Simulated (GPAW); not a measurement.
A computed Ag L₃-edge spectrum of one site in a crystal of Ag and O. Method: GPAW, RPBE, excited-electron core hole (neutral cell) in a small cell, dipole transitions, broadening that rises with energy.

Energy from the lowest empty level; intensity scaled to a mean of 1 over the first 20 eV:

```
E (eV)  intensity
 -2.00       0.05
 -1.25       0.19
 -0.50       0.43
  0.25       0.66
  1.00       0.73
  1.75       0.71
  2.50       0.70
  3.25       0.74
  4.00       0.76
  4.75       0.73
  5.50       0.70
  6.25       0.67
  7.00       0.65
  7.75       0.63
  8.50       0.65
  9.25       0.75
 10.00       0.90
 10.75       1.04
 11.50       1.10
 12.25       1.07
 13.00       0.99
 13.75       0.93
 14.50       0.93
 15.25       1.02
 16.00       1.21
 16.75       1.46
 17.50       1.70
 18.25       1.87
 19.00       1.94
 19.75       1.91
 20.50       1.80
 21.25       1.67
 22.00       1.55
 22.75       1.43
 23.50       1.33
 24.25       1.25
 25.00       1.18
 25.75       1.14
 26.50       1.13
 27.25       1.13
 28.00       1.13
 28.75       1.13
 29.50       1.13
 30.25       1.16
 31.00       1.26
 31.75       1.41
```

The database entry behind the starting cell is an old determination (1922), so it need not match the best structure at ambient conditions.

**Question.** Which coordination does this site have, and which formal oxidation state?

At an L edge the dipole rule selects empty d and s states; the absorber's d shell is nominally full, so the onset shows only d character mixed into the empty bands. It is atom 1 of Ag2O (Pn-3m), with 2 O at 2.04 Å (linear, site symmetry -3m); the mean formal oxidation state of Ag is 1. Its main maxima below 30 eV lie at 4.0 eV (0.76), 11.6 eV (1.10) and 19.2 eV (1.94). A near-edge spectrum doesn't fix the structure by itself; it is matched against candidates. Only the L₃ part is meant: spin–orbit coupling of the core level isn't computed and the L₂ copy isn't added. The script folds with a Gaussian, whereas the core hole's own line is a Lorentzian, so the onset is too steep and the first peak too high. The unit cell's mesh shows no gap over 0.35 eV. That is right for a metallic compound; for a small-gap or correlated insulator it would be the fault of the functional or of the assumed magnetic order, and the hole would be screened too well. Lifetime broadening is put in by hand, and intensities beyond about 20 eV depend on it and on the partial waves. The structure is a published determination, not relaxed.

Run times and hardware (GPAW, RPBE, Ag2O, k-mesh 5×5×5, cutoff 500 eV), all on 4 MPI ranks of Arm Neoverse V2, shared host:

| run | atoms | spectrum's k-mesh | empty bands | core hole | wall time |
| --- | --- | --- | --- | --- | --- |
| SCF | 6 | – | – | – | 15 s |
| core-level spectrum | 12 | 6×6×6 | 128 | XCH | 5.2 min |

[Banner, clock and machine lines of the logs are left out without a mark of their own.]

[Logs are printed without paths, hosts, clocks, repeated set-up lines and the standing remarks that a program may print on its own settings, such as how far it seeks lower states.]

[Hosts, paths, dates, database ids (printed as entryN), source tags and the programs' standing remarks are cut or masked in the printed files.]

[Lists of maxima count a maximum above −3 eV only where it reaches 4 % of the highest in the window and stands out from its surroundings by 2 % of it (1.5 % where it reaches 55 %); shoulders and weaker maxima are passed over, and of the rest the first, up to two pre-edge ones and the few strongest are named.]
